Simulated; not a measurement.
# N_S in MgS (F-43m), charge 0

How does the lattice of MgS (F-43m) respond to N_S at charge 0, and which states lie at the filling edge? The model is a cell of 32 host atoms with 1 S taken out and 1 N put in.

Program: an electronic-structure code. Level of theory: plane-wave PAW DFT, PBEsol; relaxation and single points of a defect supercell. Results are calculated unless marked as measured.

**1. The starting structure**

The cell holds 32 atoms: 16 Mg, 15 S and 1 N. Cell: a = 9.789 Å, b = 9.789 Å, c = 9.789 Å, α = 109.5°, β = 109.5°, γ = 109.5°. It derives from MgS (space group F-43m). Nearest the centre at fractional (0.500, 0.500, 0.250): N27 at 0.00 Å, Mg11 at 2.45 Å, Mg10 at 2.45 Å, Mg7 at 2.45 Å, Mg16 at 2.45 Å, S30 at 4.00 Å, S31 at 4.00 Å, S28 at 4.00 Å.

Screening for the image-charge correction: ε∞ = 4.14, ε0 = 6.69, computed on the host (DFPT, PBEsol).

The cell's shortest repeat is 9.8 Å.

The total moment is held at 1 μB.

**2. Relaxation, PBEsol**

Each atom starts 0.08 Å or so off its site in a random direction: a symmetric start keeps its symmetry, and would miss off-centre moves and Jahn–Teller distortions. Forces are taken at the zone centre alone. The electron count is odd, so at least one spin is unpaired; this run locks the moment at 1 μB.

Contents of q0_M1.relax/input.yaml:

```yaml
crystal:
  lattice:
    - [-5.6515324, 5.6515324, -5.6515324]
    - [5.6515324, 5.6515324, 5.6515324]
    - [5.6515324, -5.6515324, -5.6515324]
  atoms:
    - { symbol: Mg, position: [0.0, 0.0, 0.0] }
    - { symbol: Mg, position: [0.0, 0.25, 0.75] }
    - { symbol: Mg, position: [0.0, 0.5, 0.5] }
    - { symbol: Mg, position: [0.0, 0.75, 0.25] }
    - { symbol: Mg, position: [0.25, 0.0, 0.75] }
    - { symbol: Mg, position: [0.25, 0.25, 0.5] }
    - { symbol: Mg, position: [0.25, 0.5, 0.25] }
    - { symbol: Mg, position: [0.25, 0.75, 0.0] }
    - { symbol: Mg, position: [0.5, 0.0, 0.5] }
    - { symbol: Mg, position: [0.5, 0.25, 0.25] }
    - { symbol: Mg, position: [0.5, 0.5, 0.0] }
    - { symbol: Mg, position: [0.5, 0.75, 0.75] }
    - { symbol: Mg, position: [0.75, 0.0, 0.25] }
    - { symbol: Mg, position: [0.75, 0.25, 0.0] }
    - { symbol: Mg, position: [0.75, 0.5, 0.75] }
    - { symbol: Mg, position: [0.75, 0.75, 0.5] }
    - { symbol: S, position: [0.0, 0.0, 0.25] }
    - { symbol: S, position: [0.0, 0.25, 0.0] }
    - { symbol: S, position: [0.0, 0.5, 0.75] }
    - { symbol: S, position: [0.0, 0.75, 0.5] }
    - { symbol: S, position: [0.25, 0.0, 0.0] }
    - { symbol: S, position: [0.25, 0.25, 0.75] }
    - { symbol: S, position: [0.25, 0.5, 0.5] }
    - { symbol: S, position: [0.25, 0.75, 0.25] }
    - { symbol: S, position: [0.5, 0.0, 0.75] }
    - { symbol: S, position: [0.5, 0.25, 0.5] }
    - { symbol: "N", position: [0.5, 0.5, 0.25] }
    - { symbol: S, position: [0.5, 0.75, 0.0] }
    - { symbol: S, position: [0.75, 0.0, 0.5] }
    - { symbol: S, position: [0.75, 0.25, 0.25] }
    - { symbol: S, position: [0.75, 0.5, 0.0] }
    - { symbol: S, position: [0.75, 0.75, 0.75] }
  host:
    repeats: [1, 1, 1]
    atoms:
      - { symbol: Mg, position: [0.0, 0.0, 0.0] }
      - { symbol: Mg, position: [0.0, 0.25, 0.75] }
      # ... 30 more atoms of the perfect host
basis:
  ecutwfc: 420
  xc_grid: 2
hamiltonian:
  xc: pbesol
kpoints:
  mp_grid: { grid: [1, 1, 1] }
magnetization:
  spin_polarized: true
  initial_magnetization: 1
  spin_locking: { lock_magnetization: hard }
scf:
  occupations: { method: fixed }
  max_iter: 100
output:
  forces: true
  charged_corrections:
    epsilon: 4.14
    static_epsilon: 6.69
    defect_position: [0.5, 0.5, 0.25]
relax:
  f_tol: 0.01
  max_steps: 80
  random_displacement: { amplitude: 0.08, seed: 4136 }
checkpoint:
  write: "../q0_M1.relax.run"
  compress: false
  write_wavefunctions: true
  write_every: 100000
```

Launch:

```
$ dft run input.yaml --threads 4 --pin off --max-ram 13189MiB --backend cpu --events-out ev --progress --plain --runs-dir out
```

Numbers of over 12 decimals in the logs are rounded to 6 here.

What it wrote:

```text
[... repeated set-up lines and file paths are left out, and long positions are rounded to six places ...]
Engine: dft, aarch64-unknown-linux-gnu
Pseudopotentials: kind: paw
Pseudopotential: Mg, paw, valence charge 10, recommended cutoff 420 eV (normal), Mg.paw
Pseudopotential: S, paw, valence charge 6, recommended cutoff 420 eV (normal), S.paw
Pseudopotential: N, paw, valence charge 5, recommended cutoff 420 eV (normal), N.paw
Functional definition: PBEsol
  exchange = pbesol_x
  correlation = pbesol_c
Crystal: 32 atoms, lattice volume = 722.036 Å³
Basis set: ecut = 420 eV, 14171 PW (Γ), exchange–correlation on 144×144×144 points (8 copies of the dense FFT grid, shifted against one another)
Bands: 160, of which v1, the nominal top of the filled ones, is band 128 counted from 1 (127 counted from 0)
Symmetry: 1 space group operations
k-points: 1
Non-local potential: Mg, projectors of the file, l = 0: 3, l = 1: 2, l = 2: 1
Non-local potential: S, projectors of the file, l = 0: 2, l = 1: 2, l = 2: 2
Non-local potential: N, projectors of the file, l = 0: 2, l = 1: 2, l = 2: 1
PAW form: soft (Blöchl's): semilocal exchange-correlation on the pseudo side does not see the compensation charge
PAW frozen core: Mg, regenerated for the run's functional, and the local potential with it (the file was generated under x = pbe(κ = 0.804, μ = 0.219515), c = pbe(β = 0.066725))
PAW frozen core: S, regenerated for the run's functional, and the local potential with it (the file was generated under x = pbe(κ = 0.804, μ = 0.219515), c = pbe(β = 0.066725))
PAW frozen core: N, regenerated for the run's functional, and the local potential with it (the file was generated under x = pbe(κ = 0.804, μ = 0.219515), c = pbe(β = 0.066725))
PAW one-centre angular grid: Mg, 110 points (default); XC on 64 Gauss nodes
PAW one-centre angular grid: S, 110 points (default); XC on 64 Gauss nodes
PAW one-centre angular grid: N, 110 points (default); XC on 64 Gauss nodes
Initial density: superposition of atomic densities (chi_scale 0.1, normalization cell, long waves kept (reshape's long-wave potential 0.08 eV rms))
Starting moments: Σ|m| = 1 μB on 32 of 32 sites
Initial wavefunctions: pseudopotential atomic-orbital guess
Functional: x = pbesol(κ = 0.804, μ = 0.123457), c = pbesol(β = 0.046)
SCF iter   1: F=—  HF=-44285.119664 eV  |F-HF|=—  |Δ(HF+E_count)|=         —  Δρ=2.37e-2 (↑1.72e-2 ↓2.37e-2)  dr2=9.93e0  dr2_m=4.34e-1  M=1.000 μB ∫|m|=1.033 μB  β_m=0.30  ethr=3.10e-3  ⟨swp⟩=4.0  Hψ=1070  notcnv=0  defer=58
preconditioner: auto → Resta (q_TF=auto, 2.294 Å⁻¹)  ε∞=3.5  [insulator: Δε(μ)=0.054 eV  Ē_g=9.812 eV  n_scr=140 (ndim 8)  ℏωp=15.6 eV  f_vac=0.000  ε∞_Penn≈3.5]
spin=Collinear: Resta preconditioning applied to the charge; magnetization (m = ρ↑ − ρ↓) channel mixes plain (no charge-response kernel on spin).
SCF iter   2: F=—  HF=-44283.848945 eV  |F-HF|=—  |Δ(HF+E_count)|=    1.27e0  Δρ=1.65e-2 (↑1.25e-2 ↓1.65e-2)  dr2=4.95e0  dr2_m=2.55e-1  M=1.000 μB ∫|m|=1.038 μB  β_m=0.63  ethr=3.10e-3  ⟨swp⟩=2.0  Hψ=346  notcnv=0  defer=60
SCF iter   3: F=—  HF=-44283.272294 eV  |F-HF|=—  |Δ(HF+E_count)|=   5.77e-1  Δρ=4.43e-3 (↑3.45e-3 ↓4.43e-3)  dr2=5.48e-1  dr2_m=3.56e-3  M=1.000 μB ∫|m|=1.094 μB  β_m=0.61  ethr=1.94e-3  ⟨swp⟩=3.5  Hψ=495  notcnv=0  defer=59
SCF iter   4: F=—  HF=-44283.233409 eV  |F-HF|=—  |Δ(HF+E_count)|=   3.89e-2  Δρ=1.77e-3 (↑1.77e-3 ↓1.14e-3)  dr2=7.31e-2  dr2_m=2.24e-3  M=1.000 μB ∫|m|=1.105 μB  β_m=0.64  ethr=2.15e-4  ⟨swp⟩=2.5  Hψ=450  notcnv=0  defer=61
SCF iter   5: F=—  HF=-44283.245544 eV  |F-HF|=—  |Δ(HF+E_count)|=   1.21e-2  Δρ=5.60e-4 (↑4.30e-4 ↓5.60e-4)  dr2=5.72e-3  dr2_m=3.20e-4  M=1.000 μB ∫|m|=1.116 μB  β_m=0.82  ethr=2.87e-5  ⟨swp⟩=2.5  Hψ=369  notcnv=0  defer=61
SCF iter   6: F=—  HF=-44283.252036 eV  |F-HF|=—  |Δ(HF+E_count)|=   6.49e-3  Δρ=2.43e-4 (↑1.03e-4 ↓2.43e-4)  dr2=4.46e-4  dr2_m=1.09e-4  M=1.000 μB ∫|m|=1.121 μB  β_m=0.88  ethr=2.24e-6  ⟨swp⟩=2.0  Hψ=437  notcnv=0  defer=61
SCF iter   7: F=—  HF=-44283.253021 eV  |F-HF|=—  |Δ(HF+E_count)|=   9.85e-4  Δρ=1.77e-4 (↑3.98e-5 ↓1.77e-4)  dr2=1.44e-4  dr2_m=6.52e-5  M=1.000 μB ∫|m|=1.122 μB  β_m=0.94  ethr=1.75e-7  ⟨swp⟩=2.0  Hψ=559  notcnv=0  defer=61
SCF iter   8: F=—  HF=-44283.253155 eV  |F-HF|=—  |Δ(HF+E_count)|=   1.34e-4  Δρ=1.02e-4 (↑2.27e-5 ↓1.02e-4)  dr2=4.97e-5  dr2_m=2.10e-5  M=1.000 μB ∫|m|=1.122 μB  β_m=0.97  ethr=5.66e-8  ⟨swp⟩=2.5  Hψ=494  notcnv=0  defer=61
SCF iter   9: F=—  HF=-44283.253214 eV  |F-HF|=—  |Δ(HF+E_count)|=   5.98e-5  Δρ=2.51e-5 (↑1.14e-5 ↓2.51e-5)  dr2=6.49e-6  dr2_m=1.10e-6  M=1.000 μB ∫|m|=1.122 μB  β_m=0.99  ethr=1.95e-8  ⟨swp⟩=3.0  Hψ=541  notcnv=0  defer=61
SCF iter  10: F=—  HF=-44283.253222 eV  |F-HF|=—  |Δ(HF+E_count)|=   8.00e-6  Δρ=1.28e-5 (↑4.50e-6 ↓1.28e-5)  dr2=1.17e-6  dr2_m=3.22e-7  M=1.000 μB ∫|m|=1.122 μB  β_m=0.99  ethr=9.80e-10  ⟨swp⟩=5.0  Hψ=952  notcnv=0
SCF iter  11: F=—  HF=-44283.253223 eV  |F-HF|=—  |Δ(HF+E_count)|=   7.41e-7  Δρ=1.04e-5 (↑1.98e-6 ↓1.04e-5)  dr2=5.01e-7  dr2_m=2.23e-7  M=1.000 μB ∫|m|=1.122 μB  β_m=1.00  ethr=4.57e-10  ⟨swp⟩=4.0  Hψ=809  notcnv=0
SCF iter  12: F=—  HF=-44283.253224 eV  |F-HF|=—  |Δ(HF+E_count)|=   4.21e-7  Δρ=8.04e-6 (↑1.81e-6 ↓8.04e-6)  dr2=3.07e-7  dr2_m=1.32e-7  M=1.000 μB ∫|m|=1.122 μB  β_m=1.00  ethr=1.97e-10  ⟨swp⟩=4.0  Hψ=808  notcnv=0
SCF iter  13: F=—  HF=-44283.253224 eV  |F-HF|=—  |Δ(HF+E_count)|=   4.58e-7  Δρ=5.09e-6 (↑3.85e-6 ↓5.09e-6)  dr2=4.31e-7  dr2_m=4.37e-8  M=1.000 μB ∫|m|=1.122 μB  β_m=1.00  ethr=1.20e-10  ⟨swp⟩=4.0  Hψ=858  notcnv=0
SCF iter  14: F=-44283.253224 eV  HF=-44283.253224 eV  |F-HF|=8.07e-8  |Δ(HF+E_count)|=   1.26e-7  Δρ=2.47e-6 (↑1.63e-6 ↓2.47e-6)  dr2=1.30e-7  dr2_m=4.42e-9  M=1.000 μB ∫|m|=1.122 μB  ethr=1.20e-10  ⟨swp⟩=4.0  Hψ=830  notcnv=0
SCF 1 converged in 14 iterations: F = -44283.253224 eV  dr2 = 1.30e-7
  greatest PAW one-centre occupation: 1.000 electrons in one spin orbital (limit 2), on the Mg atom at site 1 (counted from 0), in its partial waves of l = 0
relax step   1: F+E_penalty+E_count = -44283.25322416 eV  Δ(F+E_penalty+E_count) = +0.000e0 eV  max|allowed force component| = 1.251e0 eV/Å  Δτ_max = 0.0000 Å  (14 SCF iters, dr2 threshold 2.50e-6 eV, accepted)
[... the SCF cycles and remarks between the steps are left out from here to the last step ...]
relax step   2: F+E_penalty+E_count = -44284.57588163 eV  Δ(F+E_penalty+E_count) = -1.323e0 eV  max|allowed force component| = 6.469e-1 eV/Å  Δτ_max = 0.1957 Å  (8 SCF iters, dr2 threshold 9.78e-5 eV, accepted)
[...]
SCF iter   2: F=—  HF=-44285.159029 eV  |F-HF|=—  |Δ(HF+E_count)|=   8.91e-7  Δρ=1.49e-4 (↑1.16e-4 ↓1.49e-4)  dr2=2.63e-4  dr2_m=1.17e-5  M=1.000 μB ∫|m|=1.132 μB  β_m=0.49  ethr=2.53e-7  ⟨swp⟩=2.0  Hψ=345  notcnv=0  defer=61
SCF iter   3: F=—  HF=-44285.159043 eV  |F-HF|=—  |Δ(HF+E_count)|=   1.43e-5  Δρ=9.63e-5 (↑5.43e-5 ↓9.63e-5)  dr2=1.54e-4  dr2_m=8.66e-6  M=1.000 μB ∫|m|=1.132 μB  β_m=0.54  ethr=1.03e-7  ⟨swp⟩=2.0  Hψ=389  notcnv=0  defer=59
SCF iter   4: F=—  HF=-44285.159037 eV  |F-HF|=—  |Δ(HF+E_count)|=   6.75e-6  Δρ=1.36e-5 (↑9.64e-6 ↓1.36e-5)  dr2=4.25e-6  dr2_m=2.68e-7  M=1.000 μB ∫|m|=1.132 μB  β_m=0.73  ethr=6.02e-8  ⟨swp⟩=2.5  Hψ=391  notcnv=0  defer=56
SCF iter   5: F=—  HF=-44285.159486 eV  |F-HF|=—  |Δ(HF+E_count)|=   4.49e-4  Δρ=5.44e-6 (↑2.93e-6 ↓5.44e-6)  dr2=5.17e-7  dr2_m=5.48e-8  M=1.000 μB ∫|m|=1.132 μB  β_m=0.86  ethr=1.67e-9  ⟨swp⟩=2.0  Hψ=391  notcnv=0  defer=56
iter 6 did not close the SCF: its close was put off for a magnetic moment that had not settled (scf_convergence_deferred on its scf_iter line)
SCF iter   6: F=-44285.159486 eV  HF=-44285.159486 eV  |F-HF|=1.18e-8  |Δ(HF+E_count)|=   1.52e-7  Δρ=1.62e-6 (↑7.45e-7 ↓1.62e-6)  dr2=4.24e-8  dr2_m=4.24e-9  M=1.000 μB ∫|m|=1.132 μB  β_m=0.93  ethr=3.92e-11  ⟨swp⟩=4.0  Hψ=964  notcnv=0
SCF iter   7: F=-44285.159486 eV  HF=-44285.159486 eV  |F-HF|=1.29e-9  |Δ(HF+E_count)|=   8.37e-9  Δρ=3.61e-7 (↑2.68e-7 ↓3.61e-7)  dr2=3.69e-9  dr2_m=1.04e-10  M=1.000 μB ∫|m|=1.132 μB  ethr=1.66e-11  ⟨swp⟩=2.0  Hψ=774  notcnv=0
SCF 6 converged in 7 iterations: F = -44285.159486 eV  dr2 = 3.69e-9
relax step   6: F+E_penalty+E_count = -44285.15948606 eV  Δ(F+E_penalty+E_count) = -7.490e-4 eV  max|allowed force component| = 8.825e-3 eV/Å  Δτ_max = 0.0072 Å  (7 SCF iters, accepted)
NSCF: frozen V_eff on 1 k-points
the band table was solved once a step of the walk had ended and its energy, with any forces and stress, was formed, with the checks that follow a solve (1558 applications of the Hamiltonian). They found nothing against the state; [...]
SCF converged after 7 iterations
Stability checked in part: among states of this total moment the steps that led to this state did not find it unstable. No probe was made; neither looks for a lower state of another moment (fixed_total_moment; see scf.lower_state_search)
Magnetization: 1.0000 μB (128.0000 up, 127.0000 down)
Absolute magnetization: 1.1305 μB (∫|ρ↑−ρ↓|, with the PAW one-centre terms)
Spin contamination: 0.0038 ħ² per cell (⟨S²⟩ above its minimum at these occupations)
Per-site moments (μB) at R_I (Å): [(0.000597777, 1.010798), (0.000612882, 1.010928), (0.000578036, 1.010912), [... 29 left out ...]
Free energy (F): -44285.159486 eV
Harris-Foulkes:  -44285.159486 eV  (|F-HF|=1.29e-9)
Internal energy: -44285.159486 eV  (E = F + TS)
E sigma→0 (E₀):  -44285.159486 eV
Fermi energy:    3.101002 (↑ 3.057317, ↓ 3.101002) eV
--- Per-component energies (eV) ---
  E_band       = -5928.645079
  E_kinetic    = 2953.852452
  E_local      = -30346.498088  (includes V_loc(G=0)·N_el)
  E_nonlocal   = 2007.060542
  E_hartree    = 10984.326201
  E_xc         = -1966.755410
  E_vxc        = -1990.219777  (∫ρ·V_xc dr)
  E_paw        = -13384.838265  (= ΣΔE_a)
  E_vpaw       = -521.492046  (= ΣTr[D̂ρ^β])
  E_aug_tail   = 0.000088  (compensation charges beyond the density's cutoff)
  E_ewald      = -14534.206143
  E_core_change = 1.899135  (= ΣΔE_core)
  E_smearing   = -0.000000  (= −TS)
  E_closure    = -0.000000  (closes the sum)
  Σ components = -44285.159486   (vs F -44285.159486, Δ=0.00e0)
--- Forces (eV/Å), atoms counted from 1 ---
  atom   1  Mg    -0.00634691    -0.00081583    -0.00135236
  atom   2  Mg    -0.00449535     0.00367976    -0.00083612
  atom   3  Mg    -0.00321516    -0.00671392     0.00222063
  atom   4  Mg    -0.00346465    -0.00072031     0.00209159
  atom   5  Mg     0.00540515     0.00006112     0.00251344
  atom   6  Mg     0.00221589     0.00035210     0.00177150
  atom   7  Mg     0.00080942     0.00321717     0.00109165
  atom   8  Mg     0.00436524    -0.00269436    -0.00098156
  atom   9  Mg    -0.00292693    -0.00045327    -0.00015181
  atom  10  Mg     0.00445563     0.00328712     0.00776004
  atom  11  Mg    -0.00023425    -0.00394803     0.00117439
  atom  12  Mg    -0.00321365     0.00265604    -0.00167092
  atom  13  Mg     0.00537103    -0.00190462    -0.00272748
  atom  14  Mg     0.00213779    -0.00311185    -0.00136792
  atom  15  Mg     0.00411181     0.00479580     0.00263058
  atom  16  Mg    -0.00033533    -0.00331069     0.00526427
  atom  17  S      0.00098975    -0.00111910     0.00062053
  atom  18  S      0.00459650     0.00217644    -0.00140793
  atom  19  S      0.00009033     0.00020024     0.00061874
  atom  20  S      0.00297353     0.00179914     0.00021780
  atom  21  S     -0.00098683    -0.00179300    -0.00174371
  atom  22  S      0.00065462    -0.00068976     0.00010444
  atom  23  S     -0.00312129     0.00019491    -0.00007102
  atom  24  S     -0.00310070     0.00091376     0.00041132
  atom  25  S      0.00114436     0.00118900    -0.00221581
  atom  26  S     -0.00322078    -0.00326784    -0.00171245
  atom  27  N     -0.00351829    -0.00238025    -0.00882456
  atom  28  S     -0.00179448     0.00081452     0.00054255
  atom  29  S     -0.00077932     0.00458642    -0.00085726
  atom  30  S     -0.00105908     0.00371390    -0.00095752
  atom  31  S      0.00167448     0.00030222     0.00019436
  atom  32  S      0.00081770    -0.00102409    -0.00233459
  max |Σ_I F_I| component: 1.48e-5 eV/Å
--- Band table (eV) ---
  k-point 0 ↑: bands = ["-70.4906", "-70.4905", "-70.4897", "-70.4893", [... 152 left out ...] "9.8885", "9.8890", "9.9009", "10.5034"]
  k-point 0 ↓: bands = ["-70.4906", "-70.4904", "-70.4897", "-70.4892", [... 152 left out ...] "9.8959", "9.8963", "9.9063", "10.5780"]
--- Relaxed structure (6 steps of the walk, 6 accepted, 0 SCFs on fresh bases) ---
  F+E_penalty+E_count = -44285.15948606 eV   max|allowed force component| = 8.825e-3 eV/Å
  atoms:
    - { symbol: Mg, position: [-0.004611, -0.004314, -0.006902] }
    - { symbol: Mg, position: [-0.004726, 0.243202, 0.745258] }
    - { symbol: Mg, position: [0.005759, 0.500802, 0.498229] }
    - { symbol: Mg, position: [0.005670, 0.748501, 0.250494] }
    - { symbol: Mg, position: [0.251261, 0.003714, 0.753414] }
    - { symbol: Mg, position: [0.252879, 0.250870, 0.505695] }
    - { symbol: Mg, position: [0.276296, 0.487889, 0.237686] }
    - { symbol: Mg, position: [0.252842, 0.755929, 0.000454] }
    - { symbol: Mg, position: [0.500438, -0.004477, 0.495780] }
    - { symbol: Mg, position: [0.500709, 0.287217, 0.261027] }
    - { symbol: Mg, position: [0.500676, 0.511358, 0.036836] }
    - { symbol: Mg, position: [0.500469, 0.746176, 0.745086] }
    - { symbol: Mg, position: [0.748288, 0.003568, 0.248077] }
    - { symbol: Mg, position: [0.749737, 0.253085, 0.002704] }
    - { symbol: Mg, position: [0.748341, 0.498466, 0.753371] }
    - { symbol: Mg, position: [0.724668, 0.712003, 0.461826] }
    - { symbol: S, position: [0.000639, -0.000321, 0.249383] }
    - { symbol: S, position: [-0.000798, 0.249165, -0.001132] }
    - { symbol: S, position: [0.000578, 0.499579, 0.749332] }
    - { symbol: S, position: [0.001610, 0.750352, 0.500105] }
    - { symbol: S, position: [0.256806, 0.013671, 0.009470] }
    - { symbol: S, position: [0.256740, 0.259719, 0.763222] }
    - { symbol: S, position: [0.254246, 0.495758, 0.489211] }
    - { symbol: S, position: [0.254233, 0.739507, 0.245414] }
    - { symbol: S, position: [0.500465, -0.000397, 0.749190] }
    - { symbol: S, position: [0.500587, 0.248977, 0.499653] }
    - { symbol: N, position: [0.500284, 0.499662, 0.249086] }
    - { symbol: S, position: [0.500530, 0.749989, -0.001561] }
    - { symbol: S, position: [0.746539, -0.014500, 0.491476] }
    - { symbol: S, position: [0.744269, 0.257272, 0.253223] }
    - { symbol: S, position: [0.744331, 0.503542, 0.006957] }
    - { symbol: S, position: [0.746746, 0.741930, 0.735369] }
```

Run time: 28 s. Hardware: 4 threads of Arm Neoverse V2, shared host; peak memory 1.1 GiB.

Step by step:

| step | energy less that of the first step (eV) | largest force component (eV/Å) |
| --- | --- | --- |
| 1 | 0.0000 | 1.2512 |
| 2 | -1.3227 | 0.6469 |
| 3 | -1.7525 | 0.4523 |
| 4 | -1.8891 | 0.0956 |
| 5 | -1.9055 | 0.0286 |
| 6 | -1.9063 | 0.0088 |

The atoms that moved most (Å, from the sites as typed, ahead of the random displacement, the mean shift of all atoms taken out):

| atom | dx | dy | dz | length |
| --- | --- | --- | --- | --- |
| Mg16 | -0.278 | -0.147 | 0.145 | 0.347 |
| Mg10 | 0.278 | 0.147 | 0.145 | 0.346 |
| Mg11 | 0.278 | -0.145 | -0.147 | 0.346 |
| Mg7 | -0.278 | 0.145 | -0.146 | 0.346 |
| S29 | -0.102 | -0.058 | -0.013 | 0.118 |
| S21 | 0.101 | 0.057 | -0.014 | 0.117 |
| S32 | -0.101 | 0.014 | 0.057 | 0.116 |
| S22 | 0.101 | 0.014 | -0.057 | 0.116 |

Final coordinates:

```xyz
32
Lattice="-5.6515 5.6515 -5.6515 5.6515 5.6515 5.6515 5.6515 -5.6515 -5.6515" Properties=species:S:1:pos:R:3 pbc="T T T"
Mg   -0.0373   -0.0114    0.0407
Mg    5.6130   -2.8641   -2.8107
Mg    5.6135    0.0471   -0.0180
Mg    5.6138    2.8465    2.7825
Mg    2.8589   -2.8170   -5.6570
Mg    2.8466   -0.0110   -2.8693
Mg    2.5391    2.9755   -0.1475
Mg    2.8458    5.6985    2.8406
Mg   -0.0516    0.0010   -5.6555
Mg    0.2686    2.9778   -2.6818
Mg    0.2686    5.5114   -0.1478
Mg    5.5995    2.8346   -2.8223
Mg   -2.8068    2.8471   -5.6108
Mg   -2.7916    5.6522   -2.8221
Mg    2.8455    2.7887   -5.6699
Mg    2.5384    5.5094   -2.6816
S     1.4040   -1.4076   -1.4148
S     1.4063    1.4101    1.4191
S     7.0550   -1.4082   -1.4148
S     7.0579    1.4234    1.4052
S    -1.3206    1.4751   -1.4276
S     4.3302   -1.3946   -4.2965
S     4.1297    1.4739   -1.3999
S     4.1295    4.2292    1.3556
S     1.4034   -1.4079   -7.0647
S     1.4018    1.4124   -4.2458
N     1.4042    4.2435   -1.4112
S     1.4010    7.0762    1.4187
S    -1.5234    1.3596   -7.0786
S    -1.3212    4.2291   -4.1834
S    -1.3215    7.0131   -1.4001
S     4.1287    4.2573   -4.1832
```

The largest force component ends at 0.0088 eV/Å, within the tolerance of 0.01 eV/Å. The energy fell by 1.91 eV, counted from the randomly displaced start.

Neighbours of N27 at the end:

| atom | distance (Å) |
| --- | --- |
| Mg7 | 2.120 |
| Mg11 | 2.120 |
| Mg16 | 2.122 |
| Mg10 | 2.123 |
| S29 | 3.883 |
| S22 | 3.883 |
| S24 | 3.884 |
| S21 | 3.884 |
| S23 | 3.886 |
| S31 | 3.886 |
| S32 | 3.887 |
| S30 | 3.888 |

[end of part 1 of 2]

[Logs are printed without paths, hosts, clocks, repeated set-up lines and the standing remarks that a program may print on its own settings, such as how far it seeks lower states.]

[Hosts, paths, dates, database ids (printed as entryN), source tags and the programs' standing remarks are cut or masked in the printed files.]

[A defect's name tells the site on which it was built; relaxed atoms can leave that site.]

[For some hosts the program warned that the k-mesh of the response run may be too coarse for force constants and the static dielectric constant; such warnings are not shown here.]
